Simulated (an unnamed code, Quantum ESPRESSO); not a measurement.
## BeS (F-43m): what goes wrong in a phonon run

Aim: a sound run on BeS (F-43m), then inputs with one fault each.

Calculated with Quantum ESPRESSO 7.5; DFT LDA, scalar-relativistic, plane waves, PseudoDojo norm-conserving pseudopotentials.

The database entry behind the starting cell differs from later determinations by our own check (0.1 to 0.3 % short, probably kX units), so it need not match the best structure at ambient conditions.

## Step 1: Starting point

The structure is cubic, space group F-43m (No. 216). The conventional cell has a = 4.796 Å, b = 4.796 Å, c = 4.796 Å, α = 90.00°, β = 90.00°, γ = 90.00°. Be has 4 S at 2.08 Å nearest. Nearest to S lie 4 Be at 2.08 Å. Farther neighbours and most contacts between anions are not listed.

## Step 2: Self-consistent run for the response

The response is built on this ground state, so it is converged far tighter than an energy would need. With a gap, occupations are fixed, which also allows the response to an electric field.

scf.in reads:

```
 &control
    calculation='scf',
    prefix='x',
    outdir='./tmp',
    pseudo_dir='./pseudo',
    tprnfor=.true.,
    tstress=.true.,
 /
 &system
    ibrav=0,
    nat=2,
    ntyp=2,
    ecutwfc=88.0,
    occupations='fixed',
    nbnd=7,
 /
 &electrons
    conv_thr=1.0d-12,
    mixing_beta=0.7,
    electron_maxstep=100,
 /
ATOMIC_SPECIES
 Be      9.0122  Be.upf
 S      32.0600  S.upf
CELL_PARAMETERS angstrom
    -2.397874952    0.000000000    2.397874952
     0.000000000    2.397874952    2.397874952
    -2.397874952    2.397874952    0.000000000
ATOMIC_POSITIONS crystal
 Be     0.000000000   0.000000000   0.000000000
 S      0.250000000   0.250000000   0.250000000
K_POINTS automatic
 8 8 8 0 0 0
```

The run is started by

```console
OMP_NUM_THREADS=1 mpirun -n 4 pw.x -nk 4 -in scf.in > scf.out
```

The program printed:

```text
[banners, grids, parts of the stress and lines that vanish by symmetry left out]
Program PWSCF v.7.5
     Message from routine setup:
     using ibrav=0 with symmetry is DISCOURAGED, use correct ibrav instead
[...]
kinetic-energy cutoff     =      88.0000  Ry
     charge density cutoff     =     352.0000  Ry
     scf convergence threshold =      1.0E-12
[...]
Exchange-correlation= SLA  PW   NOGX NOGC
                           (   1   4   0   0   0   0   0)
[...]
24 Sym. Ops. (no inversion) found
[...]
number of k points=    29
[...]
End of self-consistent calculation
[...]
highest occupied, lowest unoccupied level (ev):     5.7563    8.5869
!    total energy              =     -49.94246277 Ry
[...]
convergence has been achieved in  10 iterations
[...]
atom    1 type  1   force =     0.00000000   -0.00000000    0.00000000
     atom    2 type  2   force =     0.00000000   -0.00000000   -0.00000000
     Total force =     0.000000     Total SCF correction =     0.000000
[...]
total   stress  (Ry/bohr**3)                   (kbar)     P=       -0.08
[...]
XML data file, charge density, pseudopotentials, collected wavefunctions

   JOB DONE.
```

Run time: 6.6 s. Hardware: 4 MPI ranks of Arm Neoverse N1, shared host.

This step gave:

| Property | Result |
| --- | --- |
| volume per atom | 13.79 Å³ |
| pressure | -0.008 GPa |
| gap on the k-mesh | 2.831 eV |

The cell stands at -0.008 GPa, close enough for phonons.

## Step 3: Linear response at Γ

At q = 0 one unit cell holds all displacements; symmetry groups them into irreducible representations that are solved one by one. The response to a field gives ε∞ and the Born charges, which polar modes need.

ph.in reads:

```
phonons
 &inputph
    prefix='x',
    outdir='./tmp',
    fildyn='g.dyn',
    tr2_ph=1.0d-18,
    epsil=.true.,
 /
0.000000000 0.000000000 0.000000000
```

The run is started by

```console
OMP_NUM_THREADS=1 mpirun -n 4 ph.x -nk 4 -in ph.in > ph.out
```

The program printed:

```text
[banners, grids, parts of the stress and lines that vanish by symmetry left out]
[banner, memory and clock lines left out]
Program PHONON v.7.5

     ./tmp/x.save/

     IMPORTANT: XC functional enforced from input :
     Exchange-correlation= PW
                           (   1   4   0   0   0   0   0)
     Any further DFT definition will be discarded
     Please, verify this is what you really want

     G-vector sticks info

     Reading collected, re-writing distributed wavefunctions in ./tmp/

     Number and degeneracy of irreps per q-point
       N         xq(1)         xq(2)         xq(3)   N irreps
       1   0.000000000   0.000000000   0.000000000       2
        3   3

     Calculation of q =    0.0000000   0.0000000   0.0000000

     phonons

     bravais-lattice index     =            0
     lattice parameter (alat)  =       6.4083  a.u.
     unit-cell volume          =     186.0828 (a.u.)^3
     number of atoms/cell      =            2
     number of atomic types    =            2
     kinetic-energy cut-off    =      88.0000  Ry
     charge density cut-off    =     352.0000  Ry
     convergence threshold     =      1.0E-18
     beta                      =       0.7000
     number of iterations used =            4
     Exchange-correlation= PW
                           (   1   4   0   0   0   0   0)

     celldm(1)=    6.40826  celldm(2)=    0.00000  celldm(3)=    0.00000
     celldm(4)=    0.00000  celldm(5)=    0.00000  celldm(6)=    0.00000

     crystal axes: (cart. coord. in units of alat)
               a(1) = ( -0.7071  0.0000  0.7071 )
               a(2) = (  0.0000  0.7071  0.7071 )
               a(3) = ( -0.7071  0.7071  0.0000 )

     reciprocal axes: (cart. coord. in units 2 pi/alat)
               b(1) = ( -0.7071 -0.7071  0.7071 )
               b(2) = (  0.7071  0.7071  0.7071 )
               b(3) = ( -0.7071  0.7071 -0.7071 )

     Atoms inside the unit cell:

     Cartesian axes

     site n.  atom      mass           positions (alat units)
        1  Be      9.0122   tau(    1) = (    0.00000    0.00000    0.00000  )
        2  S      32.0600   tau(    2) = (   -0.35355    0.35355    0.35355  )

     Computing dynamical matrix for
                    q = (   0.0000000   0.0000000   0.0000000 )

     25 Sym.Ops. (with q -> -q+G )

     G cutoff =  366.1539  (  20827 G-vectors)     FFT grid: ( 40, 40, 40)
     number of k points=    29
                       cart. coord. in units 2pi/alat
        k(    1) = (   0.0000000   0.0000000   0.0000000), wk =   0.0039062
        k(    2) = (  -0.0883883   0.0883883  -0.0883883), wk =   0.0312500
        k(    3) = (  -0.1767767   0.1767767  -0.1767767), wk =   0.0312500
        [... further k-points left out ...]

     PseudoPot. # 1 for Be read from file:
     ./pseudo/Be.upf
     Pseudo is Norm-conserving, Zval =  4.0
     Using radial grid of 1358 points,  4 beta functions with:
                l(1) =   0
                l(2) =   0
                l(3) =   1
                l(4) =   1

     PseudoPot. # 2 for S  read from file:
     ./pseudo/S.upf
     Pseudo is Norm-conserving + core correction, Zval =  6.0
     Using radial grid of 1132 points,  6 beta functions with:
                l(1) =   0
                l(2) =   0
                l(3) =   1
                l(4) =   1
                l(5) =   2
                l(6) =   2

     Mode symmetry, T_d (-43m)  point group:

     Electric field:
     Dielectric constant
     Born effective charges as d Force / d E

     Atomic displacements:
     There are    2 irreducible representations

     Representation     1      3 modes -  To be done

     Representation     2      3 modes -  To be done

     Alpha used in Ewald sum =   2.8000

     Electric Fields Calculation

      thresh= 1.000E-02 alpha_mix =  0.700 |ddv_scf|^2 =  1.848E-07

      thresh= 4.298E-05 alpha_mix =  0.700 |ddv_scf|^2 =  1.497E-08

      thresh= 1.224E-05 alpha_mix =  0.700 |ddv_scf|^2 =  7.114E-11

      thresh= 8.434E-07 alpha_mix =  0.700 |ddv_scf|^2 =  3.490E-13

      thresh= 5.908E-08 alpha_mix =  0.700 |ddv_scf|^2 =  1.480E-15

      thresh= 3.847E-09 alpha_mix =  0.700 |ddv_scf|^2 =  1.370E-17

      thresh= 3.702E-10 alpha_mix =  0.700 |ddv_scf|^2 =  1.952E-20

     End of electric fields calculation

          Dielectric constant in cartesian axis

          (       5.467147296       0.000000000       0.000000000 )
          (       0.000000000       5.467147296      -0.000000000 )
          (       0.000000000      -0.000000000       5.467147296 )

          Effective charges (d Force / dE) in cartesian axis without acoustic sum rule applied (asr)

           atom    1  Be    Mean Z*:        1.53988
      Ex  (        1.53988        0.00000        0.00000 )
      Ey  (        0.00000        1.53988        0.00000 )
      Ez  (        0.00000        0.00000        1.53988 )
           atom    2  S     Mean Z*:       -1.54892
      Ex  (       -1.54892        0.00000       -0.00000 )
      Ey  (       -0.00000       -1.54892        0.00000 )
      Ez  (        0.00000        0.00000       -1.54892 )

          Effective charges Sum: Mean:       -0.00905
             -0.00905       -0.00000        0.00000
              0.00000       -0.00905        0.00000
              0.00000        0.00000       -0.00905

          Effective charges (d Force / dE) in cartesian axis with asr applied:
           atom    1  Be    Mean Z*:        1.54440
      E*x (        1.54440        0.00000        0.00000 )
      E*y (        0.00000        1.54440       -0.00000 )
      E*z (       -0.00000       -0.00000        1.54440 )
           atom    2  S     Mean Z*:       -1.54440
      E*x (       -1.54440       -0.00000       -0.00000 )
      E*y (       -0.00000       -1.54440        0.00000 )
      E*z (        0.00000        0.00000       -1.54440 )

     Representation #   1 modes #   1   2   3

     Self-consistent Calculation

      thresh= 1.000E-02 alpha_mix =  0.700 |ddv_scf|^2 =  1.311E-07

      thresh= 3.621E-05 alpha_mix =  0.700 |ddv_scf|^2 =  8.744E-09

      thresh= 9.351E-06 alpha_mix =  0.700 |ddv_scf|^2 =  1.780E-10

      thresh= 1.334E-06 alpha_mix =  0.700 |ddv_scf|^2 =  3.074E-13

      thresh= 5.544E-08 alpha_mix =  0.700 |ddv_scf|^2 =  7.608E-15

      thresh= 8.722E-09 alpha_mix =  0.700 |ddv_scf|^2 =  1.912E-17

      thresh= 4.372E-10 alpha_mix =  0.700 |ddv_scf|^2 =  5.343E-19

     End of self-consistent calculation

     Convergence has been achieved

     Representation #   2 modes #   4   5   6

     Self-consistent Calculation

      thresh= 1.000E-02 alpha_mix =  0.700 |ddv_scf|^2 =  2.239E-07

      thresh= 4.732E-05 alpha_mix =  0.700 |ddv_scf|^2 =  3.377E-09

      thresh= 5.811E-06 alpha_mix =  0.700 |ddv_scf|^2 =  1.806E-10

      thresh= 1.344E-06 alpha_mix =  0.700 |ddv_scf|^2 =  9.311E-12

      thresh= 3.051E-07 alpha_mix =  0.700 |ddv_scf|^2 =  5.777E-14

      thresh= 2.404E-08 alpha_mix =  0.700 |ddv_scf|^2 =  3.582E-16

      thresh= 1.893E-09 alpha_mix =  0.700 |ddv_scf|^2 =  1.570E-17

      thresh= 3.963E-10 alpha_mix =  0.700 |ddv_scf|^2 =  8.694E-20

     End of self-consistent calculation

     Convergence has been achieved

     Number of q in the star =    1
     List of q in the star:
          1   0.000000000   0.000000000   0.000000000

          Dielectric constant in cartesian axis

          (       5.467147296       0.000000000       0.000000000 )
          (       0.000000000       5.467147296      -0.000000000 )
          (       0.000000000      -0.000000000       5.467147296 )

          Effective charges (d Force / dE) in cartesian axis without acoustic sum rule applied (asr)

           atom    1  Be    Mean Z*:        1.53988
      Ex  (        1.53988        0.00000        0.00000 )
      Ey  (        0.00000        1.53988        0.00000 )
      Ez  (        0.00000        0.00000        1.53988 )
           atom    2  S     Mean Z*:       -1.54892
      Ex  (       -1.54892        0.00000       -0.00000 )
      Ey  (       -0.00000       -1.54892        0.00000 )
      Ez  (        0.00000        0.00000       -1.54892 )

          Effective charges Sum: Mean:       -0.00905
             -0.00905       -0.00000        0.00000
              0.00000       -0.00905        0.00000
              0.00000        0.00000       -0.00905

          Effective charges (d Force / dE) in cartesian axis with asr applied:
           atom    1  Be    Mean Z*:        1.54440
      E*x (        1.54440        0.00000        0.00000 )
      E*y (        0.00000        1.54440       -0.00000 )
      E*z (       -0.00000       -0.00000        1.54440 )
           atom    2  S     Mean Z*:       -1.54440
      E*x (       -1.54440       -0.00000       -0.00000 )
      E*y (       -0.00000       -1.54440        0.00000 )
      E*z (        0.00000        0.00000       -1.54440 )

     Diagonalizing the dynamical matrix

     q = (    0.000000000   0.000000000   0.000000000 )

 **************************************************************************
     freq (    1) =       0.072569 [THz] =       2.420645 [cm-1]
     freq (    2) =       0.072569 [THz] =       2.420645 [cm-1]
     freq (    3) =       0.072569 [THz] =       2.420645 [cm-1]
     freq (    4) =      17.795806 [THz] =     593.604206 [cm-1]
     freq (    5) =      17.795806 [THz] =     593.604206 [cm-1]
     freq (    6) =      17.795806 [THz] =     593.604206 [cm-1]
 **************************************************************************

     Mode symmetry, T_d (-43m)  point group:

     freq (   1-   3) =          2.4  [cm-1]   --> T_2  G_15 P_4   I+R
     freq (   4-   6) =        593.6  [cm-1]   --> T_2  G_15 P_4   I+R
```

The job ended after 93 s (4 MPI ranks; 6.1 min of CPU time).

Read from the output:

| Property | Result |
| --- | --- |
| miss of the charge sum rule | 0.009040 e |
| largest acoustic frequency at the zone centre before the sum rule | 2.42 cm⁻¹ |
| highest optical zone-centre mode (no LO-TO term) | 593.6 cm⁻¹ |
| lowest optical zone-centre mode | 593.6 cm⁻¹ |
| mean high-frequency dielectric constant | 5.467 |
| largest Born charge in size (third of the trace) | 1.549 e |

Born charge (rows field, columns displacement), before the sum rule (e), principal values of the symmetric part by kind of site:

| atom | atoms with these values | low | middle | high | mean |
| --- | --- | --- | --- | --- | --- |
| Be1 | 1 | 1.54 | 1.54 | 1.54 | 1.54 |
| S2 | 1 | -1.55 | -1.55 | -1.55 | -1.55 |

In full for S2:

```
-1.55  0.00  0.00
 0.00 -1.55  0.00
 0.00  0.00 -1.55
```

High-frequency dielectric tensor:

```
5.47 0.00 0.00
0.00 5.47 0.00
0.00 0.00 5.47
```

The acoustic modes at Γ come out as far as 2.4 cm⁻¹ from zero, where they should vanish, a small numerical error; the Born charges miss their sum rule by 0.0090 e, which is good.

## Step 4: Zone-centre response: alpha_mix out of range

It starts from a fresh copy of the ground state of step 2.

ph.in reads:

```
phonons
 &inputph
    prefix='x',
    outdir='./tmp',
    fildyn='b.dyn',
    tr2_ph=1.0d-18,
    epsil=.true.,
    alpha_mix(1)=1.5,
 /
0.000000000 0.000000000 0.000000000
```

The program printed:

```text
[banner, memory and clock lines left out]
Program PHONON v.7.5

 %%%%%%%%%%%%%%%%%%%%%%%%%%%%%%%%%%%%%%%%%%%%%%%%%%%%%%%%%%%%%%%%%%%%%%%%%%%%%%
     Error in routine phq_readin (1):
      Wrong alpha_mix
 %%%%%%%%%%%%%%%%%%%%%%%%%%%%%%%%%%%%%%%%%%%%%%%%%%%%%%%%%%%%%%%%%%%%%%%%%%%%%%

     stopping ...
[abort message of the MPI launcher left out]
[abort message of the MPI launcher left out]
```

Run time: 0.8 s. Hardware: 4 MPI ranks.

The program refused the input: “Error in routine phq_readin (1)”.

The fault: alpha_mix out of range.

The mixing factor has to lie between 0 and 1.

## Step 5: Ground state: an atom off its rest

A fault is put into the input on purpose.

scf.in, as its differences from that of step 2:

```diff
@@ -17,5 +17,5 @@
  &electrons
-    conv_thr=1.0d-12,
+    conv_thr=1.0d-10,
     mixing_beta=0.7,
-    electron_maxstep=100,
+    electron_maxstep=60,
  /
@@ -29,3 +29,3 @@
 ATOMIC_POSITIONS crystal
- Be     0.000000000   0.000000000   0.000000000
+ Be    -0.041703593   0.041703593  -0.020851796
  S      0.250000000   0.250000000   0.250000000
```

The run is started by

```console
OMP_NUM_THREADS=1 mpirun -n 4 pw.x -nk 4 -in scf.in > scf.out
```

The program printed:

```text
[banners, grids, parts of the stress and lines that vanish by symmetry left out]
[banner, memory and clock lines left out]
Program PWSCF v.7.5

[...]
kinetic-energy cutoff     =      88.0000  Ry
     charge density cutoff     =     352.0000  Ry
     scf convergence threshold =      1.0E-10
[...]
Exchange-correlation= SLA  PW   NOGX NOGC
                           (   1   4   0   0   0   0   0)
[...]
number of k points=   260
[...]
c_bands:  1 eigenvalues not converged
     c_bands:  1 eigenvalues not converged
     c_bands:  1 eigenvalues not converged
     c_bands:  1 eigenvalues not converged
[...]
End of self-consistent calculation
[...]
highest occupied, lowest unoccupied level (ev):     6.2206    8.5129
!    total energy              =     -49.93412511 Ry
[...]
convergence has been achieved in   8 iterations
[...]
atom    1 type  1   force =    -0.05237847   -0.01855629    0.00963842
     atom    2 type  2   force =     0.05237847    0.01855629   -0.00963842
     Total force =     0.079759     Total SCF correction =     0.000002
[...]
total   stress  (Ry/bohr**3)                   (kbar)     P=       14.25
[...]
XML data file, charge density, pseudopotentials, collected wavefunctions
```

The job ended after 38 s (4 MPI ranks; 2.5 min of CPU time).

The program raised no error, yet the settings are not those of a careful run.

The fault: an atom off its rest; the pressure is 1.425 GPa against -0.008 GPa in the sound run.

Away from a minimum forces act and symmetry drops; the atoms have to be relaxed first.

## Step 6: Zone-centre response: an atom off its rest

The response is run on the faulty ground state of the step before.

It starts from a fresh copy of the ground state of step 5.

ph.in, as its differences from that of step 4:

```diff
@@ -7,3 +7,3 @@
     epsil=.true.,
-    alpha_mix(1)=1.5,
+    niter_ph=50,
  /
```

The run is started by

```console
OMP_NUM_THREADS=1 mpirun -n 4 ph.x -nk 4 -in ph.in > ph.out
```

The program printed:

```text
[banners, grids, parts of the stress and lines that vanish by symmetry left out]
[banner, memory and clock lines left out]
Program PHONON v.7.5

     ./tmp/x.save/

     IMPORTANT: XC functional enforced from input :
     Exchange-correlation= PW
                           (   1   4   0   0   0   0   0)
     Any further DFT definition will be discarded
     Please, verify this is what you really want

     G-vector sticks info

     Reading collected, re-writing distributed wavefunctions in ./tmp/

     Number and degeneracy of irreps per q-point
       N         xq(1)         xq(2)         xq(3)   N irreps
       1   0.000000000   0.000000000   0.000000000       6
     No degeneracy

     Calculation of q =    0.0000000   0.0000000   0.0000000

     phonons

     bravais-lattice index     =            0
     lattice parameter (alat)  =       6.4083  a.u.
     unit-cell volume          =     186.0828 (a.u.)^3
     number of atoms/cell      =            2
     number of atomic types    =            2
     kinetic-energy cut-off    =      88.0000  Ry
     charge density cut-off    =     352.0000  Ry
     convergence threshold     =      1.0E-18
     beta                      =       0.7000
     number of iterations used =            4
     Exchange-correlation= PW
                           (   1   4   0   0   0   0   0)

     celldm(1)=    6.40826  celldm(2)=    0.00000  celldm(3)=    0.00000
     celldm(4)=    0.00000  celldm(5)=    0.00000  celldm(6)=    0.00000

     crystal axes: (cart. coord. in units of alat)
               a(1) = ( -0.7071  0.0000  0.7071 )
               a(2) = (  0.0000  0.7071  0.7071 )
               a(3) = ( -0.7071  0.7071  0.0000 )

     reciprocal axes: (cart. coord. in units 2 pi/alat)
               b(1) = ( -0.7071 -0.7071  0.7071 )
               b(2) = (  0.7071  0.7071  0.7071 )
               b(3) = ( -0.7071  0.7071 -0.7071 )

     Atoms inside the unit cell:

     Cartesian axes

     site n.  atom      mass           positions (alat units)
        1  Be      9.0122   tau(    1) = (    0.04423    0.01474   -0.00000  )
        2  S      32.0600   tau(    2) = (   -0.35355    0.35355    0.35355  )

     Computing dynamical matrix for
                    q = (   0.0000000   0.0000000   0.0000000 )

      2 Sym.Ops. (with q -> -q+G )

     G cutoff =  366.1539  (  20827 G-vectors)     FFT grid: ( 40, 40, 40)
     number of k points=   260

     PseudoPot. # 1 for Be read from file:
     ./pseudo/Be.upf
     Pseudo is Norm-conserving, Zval =  4.0

     PseudoPot. # 2 for S  read from file:
     ./pseudo/S.upf
     Pseudo is Norm-conserving + core correction, Zval =  6.0

     Mode symmetry, C_1 (1)     point group:

     Electric field:
     Dielectric constant
     Born effective charges as d Force / d E

     Atomic displacements:
     There are    6 irreducible representations

     Representation     1      1 modes -  To be done

     Representation     2      1 modes -  To be done

     Representation     3      1 modes -  To be done

     Representation     4      1 modes -  To be done

     Representation     5      1 modes -  To be done

     Representation     6      1 modes -  To be done

     Alpha used in Ewald sum =   2.8000

     Electric Fields Calculation

      thresh= 1.000E-02 alpha_mix =  0.700 |ddv_scf|^2 =  1.868E-07

      [... iterations left out ...]
      thresh= 3.076E-08 alpha_mix =  0.700 |ddv_scf|^2 =  3.581E-16
```

It took 4 min on 4 MPI ranks.

The run was cut off at its time limit.

The fault: an atom off its rest.

Away from a minimum forces act and symmetry drops; the atoms have to be relaxed first.

## Step 7: Summary of results

| Quantity | Value |
| --- | --- |
| Alpha_mix out of range (ph.x) | refused: Error in routine phq_readin (1) |
| An atom off its rest (pw.x) | ran to the end; the pressure is 1.425 GPa against -0.008 GPa in the sound run |
| An atom off its rest (ph.x) | cut off at the time limit |

An error message ends the chain for alpha_mix out of range. With an atom off its rest the run met its time limit without a result.

[Host names and launcher messages were left out of these logs when they were recorded.]

[Logs are printed without paths, hosts, clocks, repeated set-up lines and the standing remarks that a program may print on its own settings, such as how far it seeks lower states.]

[Hosts, paths, dates, database ids (printed as entryN), source tags and the programs' standing remarks are cut or masked in the printed files.]
